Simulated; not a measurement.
# Cost against accuracy in the optics of EuH2O2 (model structure)

Settings are changed, step by step, from a base run on EuH2O2 (model structure). The cell was made here by substitution or stacking, whether or not such a phase is known.

Calculated with an electronic-structure code; DFT, PBE+U, plane-wave PAW, default files, scalar-relativistic, independent-particle optical response without local fields.

## 1. Starting point

The cell holds 5 atoms: 1 Eu, 2 O and 2 H. Cell: a = 3.828 Å, b = 3.828 Å, c = 32.526 Å, α = 90.0°, β = 90.0°, γ = 59.2°. All Ca replaced by Eu in a single layer of CaH2O2. Vacuum lies along c. The height across the vacuum is the one that the program set for its solve, not the one typed.

## 2. Relaxation

The structure was built or cut out here, so it is relaxed before any spectrum is computed.

This step: DFT, PBE+U, plane-wave PAW, default files, scalar-relativistic, relaxation.

Input file input.yaml:

```yaml
crystal:
  lattice:
    - [3.82770108, 0.0, 0.0]
    - [1.95767359, 3.2891959, 0.0]
    - [0.0, 0.0, 20.14121473]
  atoms:
    - { symbol: Eu, position: [0.32933318, 0.33209018, 0.5], spin: 7.0 }
    - { symbol: O, position: [0.0, 0.0, 0.5598824] }
    - { symbol: O, position: [0.66142336, 0.66142336, 0.4401176] }
    - { symbol: H, position: [0.91172372, 0.08850572, 0.60830592] }
    - { symbol: H, position: [0.57291764, 0.74969964, 0.39169408] }
  periodic: [true, true, false]
magnetization:
  spin_polarized: true
kpoints:
  mp_grid: { grid: [8, 8, 1] }
scf:
  occupations: { method: fermi_dirac, width: 0.05 }
hamiltonian:
  xc: pbe
  pseudopotentials: { kind: paw }
  hubbard: [{ species: Eu, l: f, u_eff: 6 }]
output:
  forces: true
  stress: true
relax:
  f_tol: 0.02
  max_steps: 50
  cell: {}
```

Run with:

```sh
dft run input.yaml --threads 4 --pin off --max-ram 8192MiB --backend cpu --events-out ev --progress --plain --runs-dir out
```

Numbers of over 12 decimals in the logs are rounded to 6 here.

What it wrote:

```text
[...]
cell:  # Å, volume = 432.3642 Å³
    - [3.917950, -0.025660, 0]
    - [1.981781, 3.379872, 0]
    - [0, 0, 32.525651]
  atoms:
    - { symbol: Eu, position: [0.295084, 0.366339, 0.309620] }
    - { symbol: O, position: [-0.038229, 0.033024, 0.346260] }
    - { symbol: O, position: [0.628399, 0.699653, 0.272981] }
    - { symbol: H, position: [0.961758, 0.033038, 0.376021] }
    - { symbol: H, position: [0.628386, 0.699665, 0.243220] }
[key lines of the parts left out:]
SCF converged after 8 iterations
Magnetization: 7.0000 μB (19.0000 up, 12.0000 down)
Free energy (F): -9936.747031 eV
Fermi energy:    -1.981467 eV
P = ½ c Tr σ = -0.0000 N/m
```

It took 84 s on 4 threads of Intel Xeon 6975P-C (Granite Rapids), shared host; peak memory 1.1 GiB; 5.2 min of CPU time.

With the open boundary the program solves in a cell lengthened to 32.5 Å along the normal; volumes below are of that cell.

Step by step:

```
step  energy less that of the first step (eV)  largest force component (eV/Å)  volume (Å³)
   1                                   0.0000                          2.4769       409.50
   2                                  -0.0843                          2.2889       420.46
   3                                   0.0229                          3.9631       415.70
   4                                  -0.2218                          0.5078       421.19
   5                                  -0.2333                          0.1252       425.77
   6                                  -0.2339                          0.0060       428.48
   7                                  -0.2338                          0.0014       428.79
  8*                                  -0.2480                          0.0012       428.79
   9                                  -0.2472                          0.0046       431.51
 10*                                  -0.2488                          0.0043       431.51
  11                                  -0.2483                          0.0210       432.39
  12                                  -0.2483                          0.0002       432.36
 13*                                  -0.2489                          0.0001       432.36
 13*                                  -0.2489                          0.0001       432.36
```

Relaxation steps marked * repeat the geometry before them on a plane-wave basis chosen anew for their cell, so energy and pressure can jump there. Relaxation step 3 was tried and not accepted.

The run keeps the 2 symmetry operations that it works with, so distortions that break them were not tested.

```
cell as run  before  after  change
      a (Å)   3.828  3.918  +2.4 %
      b (Å)   3.828  3.918  +2.4 %
      γ (°)   59.24  59.99  +1.3 %
```

The atoms that moved most (Å, along periodic axes as changes of fractional coordinates times the final cell, across vacuum about the mean position):

```
atom      dx      dy      dz  length
  H4   0.086  -0.189  -0.022   0.209
  H5   0.118  -0.171   0.022   0.209
  O2  -0.084   0.113  -0.014   0.141
  O3  -0.054   0.130   0.014   0.141
 Eu1  -0.066   0.117   0.000   0.134
```

The relaxed structure:

```cif
data_structure
_symmetry_space_group_name_H-M 'P 1'
_symmetry_Int_Tables_number 1
_cell_length_a 3.9180
_cell_length_b 3.9180
_cell_length_c 32.5257
_cell_angle_alpha 90.000
_cell_angle_beta 90.000
_cell_angle_gamma 59.990
_cell_volume 432.36
loop_
_atom_site_label
_atom_site_type_symbol
_atom_site_fract_x
_atom_site_fract_y
_atom_site_fract_z
_atom_site_occupancy
Eu1 Eu 0.29508 0.36634 0.30962 1
O2 O 0.96177 0.03302 0.34626 1
O3 O 0.62840 0.69965 0.27298 1
H4 H 0.96176 0.03304 0.37602 1
H5 H 0.62839 0.69967 0.24322 1
```

The relaxation ends with a largest force component of 7.7e-5 eV/Å.

## 3. Spectrum

With the density converged, the vertical transitions are summed over the zone.

This step: DFT, PBE+U, plane-wave PAW, default files, scalar-relativistic, independent-particle optical response without local fields.

Input file input.yaml:

```yaml
crystal:
  lattice:
    - [3.9179499025, -0.0256604847, 0.0]
    - [1.9817808474, 3.3798719756, 0.0]
    - [0.0, 0.0, 19.32]
  atoms:
    - { symbol: Eu, position: [0.2950841192, 0.3663392408, 0.5], spin: 7.0 }
    - { symbol: O, position: [-0.0382292852, 0.0330241293, 0.5616836109] }
    - { symbol: O, position: [0.6283992307, 0.6996526452, 0.4383163891] }
    - { symbol: H, position: [0.9617582648, 0.0330377895, 0.6117866296] }
    - { symbol: H, position: [0.6283855705, 0.6996650952, 0.3882133704] }
magnetization:
  spin_polarized: true
kpoints:
  mp_grid: { grid: [8, 8, 1] }
scf:
  occupations: { method: gaussian, width: 0.02 }
hamiltonian:
  xc: pbe
  pseudopotentials: { kind: paw }
  hubbard: [{ species: Eu, l: f, u_eff: 6 }]
output:
  optics:
    e_range: [0, 12]
    de: 0.05
    sigma: 0.1
    nscf_kmesh: { grid: [12, 12, 1] }
    bands: { spectra_wanted_up_to: 12 }
```

What it wrote:

```text
[...]
Crystal: 5 atoms, lattice volume = 256.821 Å³
Basis set: ecut = 420 eV, 5081 PW (Γ)
Bands: 29, of which v1, the nominal top of the filled ones, is band 16 counted from 1 (15 counted from 0)
[...]
k-points: 21 of 64 (time reversal used)
[...]
SCF 1 converged in 9 iterations: F = -9936.747230 eV  dr2 = 5.66e-13
[...]
SCF converged after 16 iterations (7 of them in the search for the orbital order of the open f shells)
Magnetization: 7.0000 μB (19.0000 up, 12.0000 down)
[...]
Free energy (F): -9936.747230 eV
[...]
Fermi energy:    0.279088 eV
[...]
(head of the table of spectra)
# eps_inf(xx yy zz) = 1.585876 1.585924 1.521467
# eps_inf_bands = all
# eps_inf_summed_bands(xx yy zz) = 1.538377 1.538423 1.483009
# eps_inf_completed(xx yy zz) = 1.585876 1.585924 1.521467
# k_sum = mesh_cells
# eps2_relative_error = 0.0013
# eps_inf_relative_error = 0.0050
# f_sum_n_eff(xx yy zz) = 14.225875 14.225564 16.367745 of n_electrons = 31.000000
# f_sum_n_eff_momentum_only(xx yy zz) = 17.437031 17.437548 19.549436
# n_bands = 61
# n_bands_set_by = photon_energy
# valid_up_to_ev = 16.500947
# evaluated_top_ev = 57.900000
# all_electron_strengths = true
# band_completion = completed
# lanczos_steps = 9
# wanted_up_to_ev = 12.000000
# change_inside_cells = 0.0005 (estimated)
```

Wall time 51 s (4 threads); peak memory 2.2 GiB; 3.2 min of CPU time.

This step gave:

```
magnetization                                         : 7 μB
absolute magnetization                                : 7.099 μB
site moments                                          : 6.769, -0.01095, -0.01095, 3.14e-4, 3.14e-4 μB
static polarisability along x                         : 0.9007 Å
onset (0.5 % absorbance, or the direct gap if higher) : 3.565 eV
strongest absorbance peak                             : 11.23 eV
peak absorbance                                       : 9.139 %
least direct gap on the mesh                          : 1.236 eV
bands summed                                          : 61
spectra valid up to                                   : 16.50 eV
program's estimate of the k-sum error in Im epsilon   : 0.13 %
electrons in the f-sum                                : 14.23
```

The absorbance of the free sheet, E ∥ x or y has structure finer than the step of the table below, so its rows give means over 0.5 eV, whole bins alone (the curve runs from 0 to 12 eV). Peaks (eV: height): 4.20: 2.55, 7.95: 5.70, 11.25: 9.10, 11.70: 7.75.

The absorbance of the free sheet, E ∥ x or y by photon energy; means over each step:

photon energy (eV), absorbance of the free sheet, E ∥ x or y (%) and a bar:
```
      0.5       0.00 
      1.0       0.01 
      1.5       0.08 
      2.0       0.07 
      2.5       0.10 
      3.0       0.11 
      3.5       0.42 ##
      4.0       2.01 ########
      4.5       2.19 ########
      5.0       1.85 #######
      5.5       1.64 ######
      6.0       1.51 ######
      6.5       2.28 #########
      7.0       3.63 ##############
      7.5       4.25 ################
      8.0       5.27 ####################
      8.5       3.79 ###############
      9.0       3.27 #############
      9.5       3.72 ##############
     10.0       4.92 ###################
     10.5       5.85 ######################
     11.0       7.81 ##############################
     11.5       7.44 #############################
```

## 4. Functional LDA

Another local or semilocal functional on the same cell shows how much of the result is the choice of functional.

This step: DFT, LDA+U, plane-wave PAW, default files, scalar-relativistic, independent-particle optical response without local fields.

Changes to input.yaml since step 3:

```diff
@@ -18,3 +18,3 @@
 hamiltonian:
-  xc: pbe
+  xc: lda
   pseudopotentials: { kind: paw }
```

What it wrote:

```text
[...]
Crystal: 5 atoms, lattice volume = 256.821 Å³
Basis set: ecut = 420 eV, 5081 PW (Γ)
Bands: 29, of which v1, the nominal top of the filled ones, is band 16 counted from 1 (15 counted from 0)
[...]
k-points: 21 of 64 (time reversal used)
[...]
SCF 1 converged in 10 iterations: F = -9710.733794 eV  dr2 = 1.99e-12
[...]
SCF converged after 17 iterations (7 of them in the search for the orbital order of the open f shells)
Magnetization: 7.0000 μB (19.0000 up, 12.0000 down)
[...]
Free energy (F): -9710.733794 eV
[...]
Fermi energy:    0.027787 eV
[...]
(head of the table of spectra)
# eps_inf(xx yy zz) = 1.624778 1.624827 1.534914
# eps_inf_bands = all
# eps_inf_summed_bands(xx yy zz) = 1.578541 1.578588 1.497235
# eps_inf_completed(xx yy zz) = 1.624778 1.624827 1.534914
# k_sum = mesh_cells
# eps2_relative_error = 0.0014
# eps_inf_relative_error = 0.0044
# f_sum_n_eff(xx yy zz) = 14.401126 14.400640 16.457563 of n_electrons = 31.000000
# f_sum_n_eff_momentum_only(xx yy zz) = 17.642249 17.642331 19.644677
# n_bands = 61
# n_bands_set_by = photon_energy
# valid_up_to_ev = 16.685364
# evaluated_top_ev = 57.900000
# all_electron_strengths = true
# band_completion = completed
# lanczos_steps = 10
# wanted_up_to_ev = 12.000000
# change_inside_cells = 0.0005 (estimated)
```

It took 53 s on 4 threads; peak memory 2.2 GiB; 3.4 min of CPU time.

Numbers from this step:

```
absolute magnetization                                : 7.105 μB
site moments                                          : 6.759, -0.01180, -0.01180, 2.69e-4, 2.69e-4 μB
static polarisability along x                         : 0.9606 Å
onset (0.5 % absorbance, or the direct gap if higher) : 3.323 eV
strongest absorbance peak                             : 11.15 eV
peak absorbance                                       : 9.896 %
least direct gap on the mesh                          : 1.182 eV
spectra valid up to                                   : 16.69 eV
program's estimate of the k-sum error in Im epsilon   : 0.14 %
electrons in the f-sum                                : 14.40
```

The absorbance of the free sheet has structure finer than the step of the table below, so its rows give means over 0.5 eV, whole bins alone (the curve runs from 0 to 12 eV). Peaks (eV: height): base run 4.20: 2.55, 7.95: 5.70, 11.25: 9.10, 11.70: 7.75; functional LDA 4.15: 2.95, 7.80: 6.04, 11.15: 9.90.

The runs together. The absorbance of the free sheet by photon energy; means over each step:

```
photon energy (eV)  base run (%)  functional LDA (%)
               0.5             0                   0
               1.0       0.00930              0.0209
               1.5        0.0781              0.0859
               2.0        0.0697              0.0774
               2.5        0.0996               0.123
               3.0         0.114               0.161
               3.5         0.417               0.782
               4.0          2.01                2.38
               4.5          2.19                2.17
               5.0          1.85                1.78
               5.5          1.64                1.74
               6.0          1.51                2.08
               6.5          2.28                2.56
               7.0          3.63                3.72
               7.5          4.25                4.86
               8.0          5.27                5.32
               8.5          3.79                3.38
               9.0          3.27                3.10
               9.5          3.72                3.91
              10.0          4.92                5.20
              10.5          5.85                6.31
              11.0          7.81                8.55
              11.5          7.44                6.87
```

The static polarisability goes from 0.901 to 0.961 Å, the least direct gap goes from 1.24 to 1.18 eV and the onset goes from 3.56 to 3.32 eV, at about the same cost.

[end of part 1 of 2]

[Logs are printed without paths, hosts, clocks, repeated set-up lines and the standing remarks that a program may print on its own settings, such as how far it seeks lower states.]

[Hosts, paths, dates, database ids (printed as entryN), source tags and the programs' standing remarks are cut or masked in the printed files.]
